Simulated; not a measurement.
# A T-VSe2 monolayer in a cell of 3 units: does it distort?, part 2 of 2

Does a charge-density wave form in a T-VSe2 monolayer in a cell of 3 units, and how would photoemission show it?

DFT, PBEsol, plane-wave PAW, default files, scalar-relativistic.

So far, work function, upper face (eV): step 2 (the plain sheet) 5.11; step 3 (relaxing the atoms) 5.08.

## (4) Effective bands (continued)

From the Fermi level. Table of planar mean, electrostatic potential by z:

```
z (Å)  planar mean, electrostatic potential (eV)
  0.0                                       5.09
  0.5                                       5.09
  1.0                                       5.09
  1.5                                       5.09
  2.0                                       5.09
  2.5                                       5.09
  3.0                                       5.09
  3.5                                       5.09
  4.0                                       5.09
  4.5                                       5.09
  5.0                                       5.06
  5.5                                       4.97
  6.0                                       4.55
  6.5                                       2.59
  7.0                                      -2.88
  7.5                                      -4.55
  8.0                                      -5.23
  8.5                                      -6.62
  9.0                                      -8.53
  9.5                                      -7.30
 10.0                                      -5.41
 10.5                                      -4.73
 11.0                                      -3.61
 11.5                                       1.21
 12.0                                       4.30
 12.5                                       4.92
 13.0                                       5.05
 13.5                                       5.08
 14.0                                       5.09
 14.5                                       5.09
 15.0                                       5.09
 15.5                                       5.09
 16.0                                       5.09
 16.5                                       5.09
 17.0                                       5.09
 17.5                                       5.09
```

The intensity has structure finer than the step of the table below, so its rows give means over 1 eV, whole bins alone (the curve runs from -16.3 to 1.43 eV). Peaks (eV: height): Se K-beta valence -2.8: 100.0; Se K-beta valence, E along x -2.8: 91.5; Se K-beta valence, E along y -2.8: 91.5; Se K-beta valence, E along z -2.7: 117; Se L3-N1 -12.8: 99.9.

Shapes are the site's partial DOS without matrix elements, which overweights lines from ligand s bands. Intensity against emission energy less the core level's binding energy, zero at the Fermi level; means over each step; values in % of the unpolarised maximum:

```
emission energy less the core level's binding energy (eV)  Se K-beta valence  Se K-beta valence, E along x  Se K-beta valence, E along y  Se K-beta valence, E along z  Se L3-N1  V L-alpha
                                                      -15               2.47                          2.50                          2.50                          2.41      17.1      0.406
                                                      -14               3.36                          3.45                          3.45                          3.17      46.3       1.32
                                                      -13               4.18                          4.31                          4.31                          3.90      90.8       6.79
                                                      -12               4.46                          4.55                          4.55                          4.30      61.7       4.57
                                                      -11               4.92                          4.97                          4.97                          4.82      19.3      0.866
                                                      -10               6.15                          6.22                          6.22                          5.99      8.02      0.549
                                                       -9               8.46                          8.64                          8.64                          8.11      4.43      0.584
                                                       -8               12.8                          13.3                          13.3                          11.9      2.91      0.803
                                                       -7               21.9                          23.1                          23.1                          19.5      2.29       1.48
                                                       -6               41.3                          44.0                          44.0                          35.9      2.62       6.64
                                                       -5               70.0                          72.2                          72.2                          65.7      4.49       24.4
                                                       -4               89.4                          86.1                          86.1                          96.2      4.82       39.1
                                                       -3               98.6                          90.6                          90.6                           114      4.55       80.3
                                                       -2               91.7                          83.3                          83.3                           108      3.94       67.4
                                                       -1               64.6                          59.3                          59.3                          75.0      2.16       53.8
                                                        0               36.2                          33.7                          33.7                          41.1      1.15       52.2
```

Table of broadened DOS, unweighted empty DOS by E, zero at the Fermi level; read off at these points:

```
E (eV)  broadened DOS, unweighted empty DOS (states/eV/cell)
 -0.93                                                4.0e-5
 -0.82                                                3.0e-4
 -0.72                                               0.00181
 -0.62                                               0.00896
 -0.53                                                0.0363
 -0.42                                                 0.121
 -0.33                                                 0.332
 -0.23                                                 0.764
 -0.12                                                  1.48
 -0.03                                                  2.47
  0.07                                                  3.63
  0.17                                                  4.84
  0.28                                                  6.08
  0.38                                                  7.40
  0.47                                                  8.83
  0.57                                                  10.3
  0.68                                                  11.6
  0.78                                                  12.5
  0.88                                                  12.8
  0.97                                                  12.6
  1.07                                                  11.7
  1.18                                                  10.5
  1.27                                                  9.12
  1.38                                                  7.59
  1.48                                                  6.08
  1.57                                                  4.75
  1.68                                                  3.82
  1.77                                                  3.47
  1.88                                                  3.73
```

Recipe: projected DOS times atomic cross section and asymmetry factor (unpolarised light, 60° from the beam), occupied states only, Fermi edge at 77 K, a Lorentzian width of 0.2 eV growing by 0.03 eV per eV of binding energy, and a resolution of 0.35 eV. Each atom is damped by exp[−depth/(λ cos θ)], θ = 75° from the normal, λ from the universal curve. Curves are cut 10 eV under the photon energy, above any shell that the free atom's threshold puts out of reach, or at the lower edge of the window: 11.2 eV at 21.2 eV, 16.3 eV at 100 eV, 16.3 eV at 1253.6 eV, 16.3 eV at 1486.7 eV and 16.3 eV at 9251.7 eV. A star in tables and legends marks shells that hold the states left over by the projection (1.1 % of the filled ones), a stand-in for orbitals that the files don't project on. Matrix elements of the solid and inelastic losses aren't modelled, nor non-dipole terms, which matter above 3 keV.

How the area divides among the shells (%):

```
shell  21.2 eV  100 eV  1253.6 eV  1486.7 eV  9251.7 eV
Se 4s      0.0    14.5       36.2       38.2       68.0
Se 4p     75.3    12.8       56.5       55.9       30.4
 V 3d     24.6    72.2        6.1        4.6        0.2
```

States with weight above 0.08 nearest the zero at K of the zone, within the window kept, -4.0 to 1.5 eV (levels that the program groups as degenerate share a row):

```
E (eV)  weight, total  spin
  0.39           0.50    up
  0.39           0.50    up
  0.60           0.50    up
  0.60           0.50    up
  0.60           0.50    up
  0.60           0.50    up
  1.02           0.50  down
  1.02           0.50  down
  1.12           0.50  down
  1.12           0.50  down
```

States with weight above 0.08 nearest the zero at Γ of the zone, within the window kept, -4.0 to 1.5 eV (levels that the program groups as degenerate share a row):

```
E (eV)  weight, total  spin
 -0.41           1.00    up
 -0.41           1.00    up
 -0.17           1.00    up
  0.16           1.00  down
  0.16           1.00  down
  0.40           1.00  down
  0.78           1.00  down
  0.78           1.00  down
  0.82           1.00    up
  0.82           1.00    up
```

States with weight above 0.08 nearest the zero at M of the zone, within the window kept, -4.0 to 1.5 eV (levels that the program groups as degenerate share a row):

```
E (eV)  weight, total  spin
 -2.28           0.98    up
 -2.26           1.00  down
 -1.06           1.00  down
 -1.05           1.00    up
 -0.93           1.00    up
 -0.45           1.00  down
  0.46           1.00    up
  0.91           1.00    up
  1.05           1.00  down
  1.54           1.00  down
```

The largest force component on a free atom is 0.002 eV/Å, so the atoms are at rest for these settings too. At the Fermi level the DOS is 4.82 states/eV a cell, and on the broadened curves V 3d holds 77 % of the total there.

## (5) Another try

In this try the input is made faulty on purpose, to show what that does.

This step: DFT, PBEsol, plane-wave PAW, default files, scalar-relativistic; changed: scf.convergence.dr2_threshold = 1e-20, scf.max_iter = 60.

input.yaml reads:

```yaml
crystal:
  lattice:
    - [5.0325, 2.90551523, 0.0]
    - [-5.0325, 2.90551523, 0.0]
    - [0.0, 0.0, 18.067]
  atoms:
    - { symbol: Se, position: [0.0009451436, 0.6687576283, 0.5871168487] }
    - { symbol: Se, position: [0.6676327428, 0.0021508529, 0.5871315589] }
    - { symbol: Se, position: [0.3342399138, 0.3354395074, 0.5870996122] }
    - { symbol: V, position: [0.0008237693, 0.0019795195, 0.5016769027], spin: 2.0 }
    - { symbol: V, position: [0.6675669106, 0.3354205641, 0.5016675234], spin: 2.0 }
    - { symbol: V, position: [0.3343874276, 0.6689166495, 0.5016670566], spin: 2.0 }
    - { symbol: Se, position: [0.6675645808, 0.6687290185, 0.4162122129] }
    - { symbol: Se, position: [0.0009447436, 0.335439341, 0.4162478814] }
    - { symbol: Se, position: [0.3342222581, 1.0021055487, 0.4162192232] }
magnetization:
  spin_polarized: true
kpoints:
  mp_grid: { grid: [12, 12, 1] }
scf:
  occupations: { method: fermi_dirac, width: 0.02 }
  n_extra_bands: 12
  convergence: { dr2_threshold: 1.0e-20 }
  max_iter: 60
hamiltonian:
  xc: pbesol
  pseudopotentials: { kind: paw }
output:
  forces: true
  write_potential: true
  volumetric_format: []
  dos:
    projected: true
    de: 0.05
    e_range: [-30, 12]
    method: { smearing: { sigma: 0.15, scheme: gaussian } }
```

Launch:

```bash
$ dft run input.yaml --threads 4 --pin off --max-ram 14336MiB --backend cpu --events-out ev --progress --plain --runs-dir out
```

Run time: 17 min. Hardware: 4 threads of Arm Neoverse V1, shared host; peak memory 11 GiB.

Residual by cycle:

cycle, log10 residual and a bar from the least value:
```
        1        0.7 ##############################
        4       -1.3 ###########################
        8       -4.8 ####################
       11       -6.9 #################
       14       -9.2 #############
       18      -12.0 ########
       21      -14.2 ####
       25      -16.6 
       28      -14.3 ####
       31      -14.3 ####
       35      -14.3 ####
       38      -15.3 ##
```

The run was cut off at its time limit.

After 38 cycles the residual stands at 5.5e-16.

The fault put into the input: a threshold that can't be met (scf.convergence.dr2_threshold = 1e-20).

## (6) Summary of results

| Item | Value |
| --- | --- |
| least gap of the main run, on its meshes and path | under 0.05 eV or none |
| weight of the stored levels near the edges (6 eV each way at most) held by levels of under half a state | 1 %, in 1.0 levels a point |
| work function, upper face | 5.09 eV |
| strongest listed peak within 13 eV of the zero, at 1486.7 eV | 12.7 eV binding, mostly Se 4s |
| strongest listed peak within 13 eV of the zero, at 21.2 eV | 2.5 eV binding, mostly Se 4p |
| V 3d centre of the filled part | -2.70 eV (3.9 states an atom) |
| DOS at the Fermi level, a formula unit's cell | 1.61 against 1.48 states/eV in the plain cell (other meshes) |

What this shows: In a T-VSe2 monolayer in a cell of 3 units, 92 % of the unfolded weight of the stored levels near the edges (6 eV each way at most) lies in levels of weight 0.8 or more, which follow one band of the small cell, and 1 % in levels under 0.5 (counting the strongest levels, 40 or so a point); close or degenerate levels can share a band's weight without a visible splitting, and the cell has no clear gap on its mesh. The gain in energy isn't known, since no plain cell was relaxed on a matching mesh. After relaxation the atoms stand up to 0.00 Å off the plain lattice's sites, so the start's displacements died away: from this one start no distortion of this period was found. At 21.2 eV the valence spectrum has its highest listed peaks within 10.8 eV at 0.3 eV (V 3d), 2.5 eV (Se 4p) and 4.6 eV (Se 4p). At 1486.7 eV the valence spectrum has its highest listed peaks within 13 eV at 2.4 eV (Se 4p), 4.6 eV (Se 4p) and 12.7 eV (Se 4s). The shell named is the one with most of the intensity, cross sections included, not always the one with most states there. In the main run, from 1486.7 eV towards hard X-rays the Se 4s share grows by 30 points, as its cross section falls more slowly with photon energy than those of the shells it gains on. The state is magnetic, reached from one typed start. Small or evenly spaced maxima in the DOS and spectra can be ripples of the k-mesh. Point labels of the unfolded spectra are those of the small cell's ideal zone; band tables of other cells use their own zones, and a strained cell shifts the points a little. In an ordered cell, fractional weights come from the new period, which folds the small cell's bands onto each other and mixes them.

[Logs are printed without paths, hosts, clocks, repeated set-up lines and the standing remarks that a program may print on its own settings, such as how far it seeks lower states.]

[Hosts, paths, dates, database ids (printed as entryN), source tags and the programs' standing remarks are cut or masked in the printed files.]

[Maps of the electrostatic potential energy from the program leave out the sawtooth potential of an applied field or a dipole correction, so their vacuum need not be flat; work functions include it.]
